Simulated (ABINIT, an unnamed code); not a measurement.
# NaCl (Fm-3m): G0W0 with ABINIT, start to end, part 2 of 3

Wanted: ground state, empty states, screening and self-energy for NaCl (Fm-3m).

ABINIT 10.8.3.22 (patched build); PBE and many-body steps on it, plane waves. Known limits of the many-body steps: not at the basis limit; coarse k mesh.

So far. Step 2 (Ground state): The gap is direct, at Γ.

The database entry behind the starting cell differs from later determinations by our own check (an axis about 0.4 % short against later determinations), so it need not match the best structure at ambient conditions.

## (3) Bands along the symmetry lines

Level of this step: DFT, PBE, plane waves, norm-conserving pseudopotentials (ABINIT).

Levels along a band path, at the cheap level, show where the edges lie and whether the meshes to come will hold them.

run.abi reads:

```
acell 3*1.0 Angstrom
rprim 
  0.000000000000 2.810000000000 2.810000000000
  2.810000000000 0.000000000000 2.810000000000
  2.810000000000 2.810000000000 0.000000000000
ntypat 2
znucl 11 17
natom 2
typat 1 2
xred 
  0.000000000000 0.000000000000 0.000000000000
  0.500000000000 0.500000000000 0.500000000000
pp_dirpath "pseudos"
pseudos "Na.upf, Cl.upf"
ecut 38
iscf -2
irdden 1
kptopt 0
nkpt 50
kpt 
  0.00000000 0.00000000 0.00000000
  0.06250000 0.00000000 0.06250000
  0.12500000 0.00000000 0.12500000
  0.18750000 0.00000000 0.18750000
  0.25000000 0.00000000 0.25000000
  0.31250000 0.00000000 0.31250000
  0.37500000 0.00000000 0.37500000
  0.43750000 0.00000000 0.43750000
  0.50000000 0.00000000 0.50000000
  0.51562500 0.03125000 0.51562500
  0.53125000 0.06250000 0.53125000
  0.54687500 0.09375000 0.54687500
  0.56250000 0.12500000 0.56250000
  0.57812500 0.15625000 0.57812500
  0.59375000 0.18750000 0.59375000
  0.60937500 0.21875000 0.60937500
  0.62500000 0.25000000 0.62500000
  0.37500000 0.37500000 0.75000000
  0.32812500 0.32812500 0.65625000
  0.28125000 0.28125000 0.56250000
  0.23437500 0.23437500 0.46875000
  0.18750000 0.18750000 0.37500000
  0.14062500 0.14062500 0.28125000
  0.09375000 0.09375000 0.18750000
  0.04687500 0.04687500 0.09375000
  0.00000000 0.00000000 0.00000000
  0.06250000 0.06250000 0.06250000
  0.12500000 0.12500000 0.12500000
  0.18750000 0.18750000 0.18750000
  0.25000000 0.25000000 0.25000000
  0.31250000 0.31250000 0.31250000
  0.37500000 0.37500000 0.37500000
  0.43750000 0.43750000 0.43750000
  0.50000000 0.50000000 0.50000000
  0.50000000 0.46875000 0.53125000
  0.50000000 0.43750000 0.56250000
  0.50000000 0.40625000 0.59375000
  0.50000000 0.37500000 0.62500000
  0.50000000 0.34375000 0.65625000
  0.50000000 0.31250000 0.68750000
  0.50000000 0.28125000 0.71875000
  0.50000000 0.25000000 0.75000000
  0.50000000 0.21875000 0.71875000
  0.50000000 0.18750000 0.68750000
  0.50000000 0.15625000 0.65625000
  0.50000000 0.12500000 0.62500000
  0.50000000 0.09375000 0.59375000
  0.50000000 0.06250000 0.56250000
  0.50000000 0.03125000 0.53125000
  0.50000000 0.00000000 0.50000000
istwfk *1
nband 15
nbdbuf 2
tolwfr 1e-08
nstep 40
prtwf 0
prtvol 0
indata_prefix "in"
outdata_prefix "out"
tmpdata_prefix "tmp"
```

The run is started by

```sh
$ abinit run.abi > log
```

Numbers of over 12 decimals in the logs are rounded to 6 here.

Output:

```text
.Version 10.8.3.22 of ABINIT. v10.8.2 released Aug 2026.

 Symmetries : space group Fm -3 m (#225); Bravais cF (face-center cubic)
[... echo of the input left out ...]
== DATASET  1 ==================================================================
-   mpi_nproc: 1, omp_nthreads: -1 (-1 if OMP is not activated)

--- !DatasetInfo
iteration_state: {dtset: 1, }
dimensions: {natom: 2, nkpt: 50, mband: 15, nsppol: 1, nspinor: 1, nspden: 1, mpw: 3383, }
cutoff_energies: {ecut:  38.0, pawecutdg:  -1.0, }
electrons: {nelect:   1.60000000E+01, charge:   0.00000000E+00, occopt:   1.00000000E+00, tsmear:   1.00000000E-02, }

 Real(R)+Recip(G) space primitive vectors, cartesian coordinates (Bohr,Bohr^-1):
 R(1)=  0.0000000  5.3101304  5.3101304  G(1)= -0.0941596  0.0941596  0.0941596
 R(2)=  5.3101304  0.0000000  5.3101304  G(2)=  0.0941596 -0.0941596  0.0941596
 R(3)=  5.3101304  5.3101304  0.0000000  G(3)=  0.0941596  0.0941596 -0.0941596
 Unit cell volume ucvol=  2.9946465E+02 bohr^3
 Angles (23,13,12)=  6.00000000E+01  6.00000000E+01  6.00000000E+01 degrees

 getcut: wavevector=  0.0000  0.0000  0.0000  ngfft=  45  45  45
         ecut(hartree)=     38.000   => boxcut(ratio)=   2.11142

--- Pseudopotential description ------------------------------------------------
- Na Generated using ONCVPSP code by D. R. Hamann
- 11.00000   9.00000  171031                  znucl, zion, pspdat
12 -101130 1 -1 1992                          pspcod,pspxc,lmax,lloc,mmax
     nproj     2     2     0
  pspatm : epsatm=    9.36084378
         --- l  ekb(1:nproj) -->
             0    2.667291   -0.676599
             1   -6.743718   -2.407365
 pspatm: atomic psp has been read  and splines computed

- Cl Generated using ONCVPSP code by D. R. Hamann
- 17.00000   7.00000  171031                  znucl, zion, pspdat
12 -101130 2 -1 1028                          pspcod,pspxc,lmax,lloc,mmax
     nproj     2     2     2
  pspatm : epsatm=    9.12776517
         --- l  ekb(1:nproj) -->
             0    8.139296    0.698720
[...]
pspatm: atomic psp has been read  and splines computed

--------------------------------------------------------------------------------

================================================================================
 prteigrs : about to open file out_EIG
 Non-SCF case, kpt    1 (  0.00000  0.00000  0.00000), residuals and eigenvalues=
  2.58E-09  1.15E-09  3.77E-09  7.43E-09  2.51E-09  1.33E-09  6.31E-09  9.73E-09
  3.49E-09  2.08E-09  2.26E-09  7.12E-09  3.05E-09  6.99E-09  7.82E-09
 -1.8170E+00 -7.8519E-01 -7.8519E-01 -7.8519E-01 -4.8579E-01 -1.9794E-02
 -1.9794E-02 -1.9794E-02  1.6946E-01  3.8673E-01  3.8673E-01  3.8673E-01
[...]
Non-SCF case, kpt    2 (  0.06250  0.00000  0.06250), residuals and eigenvalues=
  3.04E-09  4.70E-09  1.48E-09  3.14E-09  3.80E-09  7.14E-09  3.57E-09  5.97E-09
[...]
8.37E-09  7.83E-09  2.01E-09  2.43E-09  5.74E-09  3.45E-09  1.93E-09  3.70E-09
  9.69E-09  1.43E-09  7.80E-09  7.66E-09  8.39E-09  2.32E-09  3.73E-06
[...]
Non-SCF case, kpt   49 (  0.50000  0.03125  0.53125), residuals and eigenvalues=
[...]
Non-SCF case, kpt   50 (  0.50000  0.00000  0.50000), residuals and eigenvalues=
[...]
-1.8170E+00 -7.8596E-01 -7.8550E-01 -7.8550E-01 -4.7135E-01 -8.1725E-02
 -4.2038E-02 -4.2038E-02  2.5761E-01  2.7614E-01  3.9902E-01  5.2701E-01
[...]
--- !ResultsGS
iteration_state: {dtset: 1, }
comment   : Summary of ground state results
lattice_vectors:
- [  0.0000000,   5.3101304,   5.3101304, ]
- [  5.3101304,   0.0000000,   5.3101304, ]
- [  5.3101304,   5.3101304,   0.0000000, ]
lattice_lengths: [   7.50966,    7.50966,    7.50966, ]
lattice_angles: [ 60.000,  60.000,  60.000, ] # degrees, (23, 13, 12)
lattice_volume:   2.9946465E+02
convergence: {deltae:  0.000E+00, res2:  0.000E+00, residm:  9.952E-09, diffor:  0.000E+00, }
etotal    :  -6.22461254E+01
entropy   :   0.00000000E+00
fermie    :  -1.97941144E-02
cartesian_stress_tensor: null
pressure_GPa: null
xred      :
- [  0.0000E+00,   0.0000E+00,   0.0000E+00, Na]
- [  5.0000E-01,   5.0000E-01,   5.0000E-01, Cl]
cartesian_forces: null
force_length_stats: {min: null, max: null, mean: null, }

 Integrated electronic density in atomic spheres:
 ------------------------------------------------
 Atom  Sphere_radius  Integrated_density
[...]
================================================================================

 ----iterations are completed or convergence reached----

 Mean square residual over all n,k,spin=   45.837E-10; max=  99.517E-10
 reduced coordinates (array xred) for    2 atoms
       0.000000000000      0.000000000000      0.000000000000
       0.500000000000      0.500000000000      0.500000000000

 cartesian coordinates (angstrom) at end:
    1      0.000000     0.000000     0.000000
    2      2.810000     2.810000     2.810000
 length scales=  1.889726125908  1.889726125908  1.889726125908 bohr
              =  1.000000000000  1.000000000000  1.000000000000 angstroms
 prteigrs : about to open file out_EIG
 Eigenvalues (hartree) for nkpt=  50  k points:
 kpt#   1, nband= 15, wtk=  1.00000, kpt=  0.0000  0.0000  0.0000 (reduced coord)
[...]
kpt#   2, nband= 15, wtk=  1.00000, kpt=  0.0625  0.0000  0.0625 (reduced coord)
[...]
kpt#   3, nband= 15, wtk=  1.00000, kpt=  0.1250  0.0000  0.1250 (reduced coord)
[...]
kpt#  49, nband= 15, wtk=  1.00000, kpt=  0.5000  0.0313  0.5313 (reduced coord)
  -1.81699   -0.78595   -0.78551   -0.78551   -0.47133   -0.08141   -0.04252   -0.04227
   0.25891    0.27732    0.39778    0.51051    0.52752    0.54647    0.59143
 kpt#  50, nband= 15, wtk=  1.00000, kpt=  0.5000  0.0000  0.5000 (reduced coord)
  -1.81699   -0.78596   -0.78550   -0.78550   -0.47135   -0.08172   -0.04204   -0.04204
   0.25761    0.27614    0.39902    0.52701    0.52701    0.53315    0.59152

== END DATASET(S) ==============================================================
================================================================================

 -outvars: echo values of variables after computation  --------
            nband          15
             nkpt          50
          spgroup         225
 [... the other variables as echoed above ...]

 Calculation completed.
```

This step gave:

| Property | Result |
| --- | --- |
| gap | 5.150 eV |
| k of the valence top | 0, 0, 0 |
| k of the conduction bottom | 0, 0, 0 |
| least direct gap | 5.150 eV |

The gap is 5.150 eV, as in the run before at this level.

The electronic bands at the labelled points (eV, zero at the top of the highest filled band; v1 is the highest filled band, c1 the lowest empty one):

```
    point      v4     v3     v2     v1    c1     c2     c3     c4
        Γ  -12.68   0.00   0.00   0.00  5.15  11.06  11.06  11.06
  halfway  -12.47  -1.08  -0.32  -0.32  7.13   9.10  10.83  12.41
        X  -12.29  -1.69  -0.61  -0.61  7.55   8.05  11.40  14.88
  halfway  -12.28  -1.62  -0.77  -0.58  7.79   8.33  11.15  13.72
        U  -12.28  -1.43  -1.13  -0.50  8.24   9.04  10.59  12.74
jump to K  -12.28  -1.43  -1.13  -0.50  8.24   9.04  10.59  12.74
  halfway  -12.45  -1.24  -0.48  -0.16  7.32   9.68  10.76  11.84
        Γ  -12.68   0.00   0.00   0.00  5.15  11.06  11.06  11.06
  halfway  -12.51  -1.11  -0.14  -0.14  6.62  10.01  11.34  11.34
        L  -12.34  -1.95  -0.27  -0.27  7.28  10.72  10.92  10.92
  halfway  -12.30  -1.67  -0.77  -0.42  8.34   9.55  10.28  11.69
        W  -12.27  -1.20  -1.20  -0.76  8.84   9.71   9.71  11.37
  halfway  -12.28  -1.55  -0.80  -0.69  8.07   8.54  10.89  12.75
        X  -12.29  -1.69  -0.61  -0.61  7.55   8.05  11.40  14.88
```

The electronic bands as a text plot (rows in eV, shown from -8.0 to 11.1 only):

```
   10.8 |++   +++++    ++++     +    ++++++    +++++++       ++
   10.0 |  +++             ++++++++++      +++++    +++++++++
    9.2 |     ++         +++                          +++++++
    8.4 |       ++++++++++++++++                      +     +++++
    7.6 |       +++++++++       +              +++++++        +++
    6.8 |    +++                 ++         +++
    6.0 |  ++                      ++    +++
    5.2 |++                          ++++
    4.4 |
    3.6 |
    2.8 |
    2.0 |
    1.2 |
    0.4 |*                           ****
   -0.4 | ****************************  *************************
   -1.2 |     *****     ***********         ***        ********
   -2.0 |          *****                       ********        **
   -2.8 |
   -3.6 |
   -4.4 |
   -5.2 |
   -6.0 |
   -6.8 |
   -7.6 |
         Γ           X  U|K            Γ         L        W     X
```

## (4) Empty states on the mesh, 4×4×4 mesh, 88 bands

The sums over transitions need many empty states on a uniform mesh; this step solves for them.

run.abi reads:

```
acell 3*1.0 Angstrom
rprim 
  0.000000000000 2.810000000000 2.810000000000
  2.810000000000 0.000000000000 2.810000000000
  2.810000000000 2.810000000000 0.000000000000
ntypat 2
znucl 11 17
natom 2
typat 1 2
xred 
  0.000000000000 0.000000000000 0.000000000000
  0.500000000000 0.500000000000 0.500000000000
pp_dirpath "pseudos"
pseudos "Na.upf, Cl.upf"
ecut 38
ngkpt 4 4 4
nshiftk 1
shiftk 0 0 0
kptopt 1
chksymbreak 0
iscf -2
irdden 1
istwfk *1
nband 88
nbdbuf 8
tolwfr 1e-09
nstep 60
prtvol 0
indata_prefix "in"
outdata_prefix "out"
tmpdata_prefix "tmp"
```

The run is started by

```sh
$ abinit run.abi > log
```

Output:

```text
.Version 10.8.3.22 of ABINIT. v10.8.2 released Aug 2026.

 Symmetries : space group Fm -3 m (#225); Bravais cF (face-center cubic)
[... echo of the input left out ...]
== DATASET  1 ==================================================================
-   mpi_nproc: 1, omp_nthreads: -1 (-1 if OMP is not activated)

--- !DatasetInfo
iteration_state: {dtset: 1, }
dimensions: {natom: 2, nkpt: 8, mband: 88, nsppol: 1, nspinor: 1, nspden: 1, mpw: 3383, }
cutoff_energies: {ecut:  38.0, pawecutdg:  -1.0, }
electrons: {nelect:   1.60000000E+01, charge:   0.00000000E+00, occopt:   1.00000000E+00, tsmear:   1.00000000E-02, }

 Real(R)+Recip(G) space primitive vectors, cartesian coordinates (Bohr,Bohr^-1):
 R(1)=  0.0000000  5.3101304  5.3101304  G(1)= -0.0941596  0.0941596  0.0941596
 R(2)=  5.3101304  0.0000000  5.3101304  G(2)=  0.0941596 -0.0941596  0.0941596
 R(3)=  5.3101304  5.3101304  0.0000000  G(3)=  0.0941596  0.0941596 -0.0941596
 Unit cell volume ucvol=  2.9946465E+02 bohr^3
 Angles (23,13,12)=  6.00000000E+01  6.00000000E+01  6.00000000E+01 degrees

 getcut: wavevector=  0.0000  0.0000  0.0000  ngfft=  45  45  45
         ecut(hartree)=     38.000   => boxcut(ratio)=   2.11142

--- Pseudopotential description ------------------------------------------------
- Na Generated using ONCVPSP code by D. R. Hamann
- 11.00000   9.00000  171031                  znucl, zion, pspdat
12 -101130 1 -1 1992                          pspcod,pspxc,lmax,lloc,mmax
     nproj     2     2     0
  pspatm : epsatm=    9.36084378
         --- l  ekb(1:nproj) -->
             0    2.667291   -0.676599
             1   -6.743718   -2.407365
 pspatm: atomic psp has been read  and splines computed

- Cl Generated using ONCVPSP code by D. R. Hamann
- 17.00000   7.00000  171031                  znucl, zion, pspdat
12 -101130 2 -1 1028                          pspcod,pspxc,lmax,lloc,mmax
     nproj     2     2     2
  pspatm : epsatm=    9.12776517
         --- l  ekb(1:nproj) -->
             0    8.139296    0.698720
[...]
pspatm: atomic psp has been read  and splines computed

--------------------------------------------------------------------------------

================================================================================
 prteigrs : about to open file out_EIG
 Non-SCF case, kpt    1 (  0.00000  0.00000  0.00000), residuals and eigenvalues=
  7.15E-10  8.43E-11  5.80E-11  6.45E-10  5.87E-10  2.33E-10  3.47E-10  5.27E-10
  2.91E-10  8.32E-11  1.52E-10  2.35E-10  1.44E-10  2.59E-10  1.00E-10  8.74E-11
  2.29E-10  4.53E-10  2.97E-10  2.08E-10  2.72E-10  8.03E-10  2.17E-10  2.85E-10
[...]
-1.8170E+00 -7.8519E-01 -7.8519E-01 -7.8519E-01 -4.8579E-01 -1.9794E-02
 -1.9794E-02 -1.9794E-02  1.6946E-01  3.8673E-01  3.8673E-01  3.8673E-01
  4.6359E-01  4.6359E-01  5.2942E-01  6.1328E-01  6.1328E-01  6.1328E-01
[...]
2.8043E+00  2.8868E+00  2.9084E+00  2.9084E+00  2.9084E+00  2.9187E+00
  2.9187E+00  2.9187E+00  3.0248E+00  3.0248E+00  3.0248E+00  3.0458E+00
  3.1090E+00  3.1090E+00  3.1826E+00  3.1859E+00
 prteigrs : prtvol=0 or 1, do not print more k-points.

--- !ResultsGS
iteration_state: {dtset: 1, }
comment   : Summary of ground state results
lattice_vectors:
- [  0.0000000,   5.3101304,   5.3101304, ]
- [  5.3101304,   0.0000000,   5.3101304, ]
- [  5.3101304,   5.3101304,   0.0000000, ]
lattice_lengths: [   7.50966,    7.50966,    7.50966, ]
lattice_angles: [ 60.000,  60.000,  60.000, ] # degrees, (23, 13, 12)
lattice_volume:   2.9946465E+02
convergence: {deltae:  0.000E+00, res2:  0.000E+00, residm:  9.945E-10, diffor:  0.000E+00, }
etotal    :  -6.22461254E+01
entropy   :   0.00000000E+00
fermie    :  -1.97941144E-02
cartesian_stress_tensor: null
pressure_GPa: null
xred      :
- [  0.0000E+00,   0.0000E+00,   0.0000E+00, Na]
- [  5.0000E-01,   5.0000E-01,   5.0000E-01, Cl]
cartesian_forces: null
force_length_stats: {min: null, max: null, mean: null, }

 Integrated electronic density in atomic spheres:
 ------------------------------------------------
 Atom  Sphere_radius  Integrated_density
[...]
================================================================================

 ----iterations are completed or convergence reached----

 Mean square residual over all n,k,spin=   38.426E-11; max=  99.454E-11
 reduced coordinates (array xred) for    2 atoms
       0.000000000000      0.000000000000      0.000000000000
       0.500000000000      0.500000000000      0.500000000000

 cartesian coordinates (angstrom) at end:
    1      0.000000     0.000000     0.000000
    2      2.810000     2.810000     2.810000
 length scales=  1.889726125908  1.889726125908  1.889726125908 bohr
              =  1.000000000000  1.000000000000  1.000000000000 angstroms
 prteigrs : about to open file out_EIG
 Eigenvalues (hartree) for nkpt=   8  k points:
 kpt#   1, nband= 88, wtk=  0.01563, kpt=  0.0000  0.0000  0.0000 (reduced coord)
[...]
2.80427    2.88683    2.90839    2.90839    2.90839    2.91871    2.91871    2.91871
   3.02479    3.02479    3.02479    3.04581    3.10904    3.10905    3.18257    3.18592
 prteigrs : prtvol=0 or 1, do not print more k-points.

== END DATASET(S) ==============================================================
================================================================================

 -outvars: echo values of variables after computation  --------
            nband          88
             nkpt           8
          spgroup         225
 [... the other variables as echoed above ...]

 Calculation completed.
```

Numbers from this step:

```
gap                                                           : 5.150 eV
k of the valence top                                          : 0, 0, 0
k of the conduction bottom                                    : 0, 0, 0
least direct gap                                              : 5.150 eV
k points computed                                             : 8
lowest point of the top converged band, above the valence top : 76.1511 eV
```

On this mesh the gap is 5.150 eV.

## (5) Screening, 4×4×4 mesh, 80 bands, screening to 176.9 eV

The RPA dielectric matrix is built and inverted for each q.

This step: RPA screening on PBE, plane waves, norm-conserving pseudopotentials.

run.abi: that of step 4 with these lines changed.

```diff
@@ -20,10 +20,11 @@
 chksymbreak 0
-iscf -2
-irdden 1
 istwfk *1
-nband 88
-nbdbuf 8
-tolwfr 1e-09
-nstep 60
-prtvol 0
+occopt 1
+irdwfk 1
+optdriver 3
+nband 80
+ecuteps 6.5
+inclvkb 2
+awtr 1
+symchi 1
 indata_prefix "in"
```

The run is started by

```sh
$ abinit run.abi > log
```

Output:

```text
.Version 10.8.3.22 of ABINIT. v10.8.2 released Aug 2026.

 Symmetries : space group Fm -3 m (#225); Bravais cF (face-center cubic)
[... echo of the input left out ...]
== DATASET  1 ==================================================================
-   mpi_nproc: 1, omp_nthreads: -1 (-1 if OMP is not activated)

--- !DatasetInfo
iteration_state: {dtset: 1, }
dimensions: {natom: 2, nkpt: 8, mband: 80, nsppol: 1, nspinor: 1, nspden: 1, mpw: 3383, }
cutoff_energies: {ecut:  38.0, pawecutdg:  -1.0, }
electrons: {nelect:   1.60000000E+01, charge:   0.00000000E+00, occopt:   1.00000000E+00, tsmear:   1.00000000E-02, }

 SCREENING: Calculation of the susceptibility and dielectric matrices

 Based on a program developped by R.W. Godby, V. Olevano, G. Onida, and L. Reining.
 Incorporated in ABINIT by V. Olevano, G.-M. Rignanese, and M. Torrent.
.Using double precision arithmetic ; gwpc =  8

[... cell and pseudopotentials left out ...]
--------------------------------------------------------------------------------

 ==== K-mesh for the wavefunctions ====
 Number of points in the irreducible wedge :     8
[... list of points left out ...]
 Together with 48 symmetry operations and time-reversal symmetry
 yields    64 points in the full Brillouin Zone.

 ==== Q-mesh for the screening function ====
 Number of points in the irreducible wedge :     8
[... list of points left out ...]
 Together with 48 symmetry operations and time-reversal symmetry
 yields    64 points in the full Brillouin Zone.

 setmesh: FFT mesh size selected  =    30x   30x   30
          total number of points  =        27000

 vcoul_init : cutoff-mode = AUXILIARY_FUNCTION
 q-points for optical limit:   1
     1)      0.000010    0.000020    0.000030

- screening: taking advantage of time-reversal symmetry
- Maximum band index for partially occupied states nbvw = 8
- Remaining bands to be divided among processors   nbcw = 72
- Number of bands treated by each node ~72

 Number of electrons calculated from density =   16.0000; Expected =   16.0000
 average of density, n =  0.053429
 r_s =    1.6471
 omega_plasma =   22.2968 [eV]

 calculating chi0 at frequencies [eV] :
  1    0.000000E+00    0.000000E+00
  2    0.000000E+00    2.229681E+01

--------------------------------------------------------------------------------
  q-point number  1        q = ( 0.000000, 0.000000, 0.000000) [r.l.u.]
--------------------------------------------------------------------------------
[... chi0 elements left out ...]
 For q-point:  0.000010 0.000020 0.000030
  dielectric constant =   2.3730
  dielectric constant without local fields =   2.7874

  Average fulfillment of the sum rule on Im[epsilon] for q-point    1 :     55.67  [%]
[... wings left out ...]
  q-point number  2        q = ( 0.250000, 0.000000, 0.000000) [r.l.u.]
--------------------------------------------------------------------------------
[... chi0 elements left out ...]
  Average fulfillment of the sum rule on Im[epsilon] for q-point    2 :     65.25  [%]

 [... 6 further q-points ...]
```

This step gave:

```
ε∞ with local fields, on this mesh, along the program's q direction : 2.373
the same without local fields                                       : 2.787
plasma frequency                                                    : 22.30 eV
plane waves in the screening matrix                                 : 259
```

Local fields lower ε∞ by 15 %. On a Γ-centred mesh this coarse the value itself is usually too large, while a short band sum pulls it down.

[end of part 2 of 3]

[Paths, hosts, dates, memory and timing lines, banners, echoed tables and standing remarks are left out of the program output.]

[Logs are printed without paths, hosts, clocks, repeated set-up lines and the standing remarks that a program may print on its own settings, such as how far it seeks lower states.]

[Runs of the session that timed out or met a known fault of the program may be left out.]

[Hosts, paths, dates, database ids (printed as entryN), source tags and the programs' standing remarks are cut or masked in the printed files.]

[G0W0 gaps are taken among the corrected bands and points alone; a level outside them can change the order at an edge.]

[Where the unnamed code stands beside ABINIT at settings called matched, ABINIT's density can come from a denser mesh and the files from another edition; pairs whose starting gaps differed by over 0.03 eV were left out, so agreement reads better than it is.]
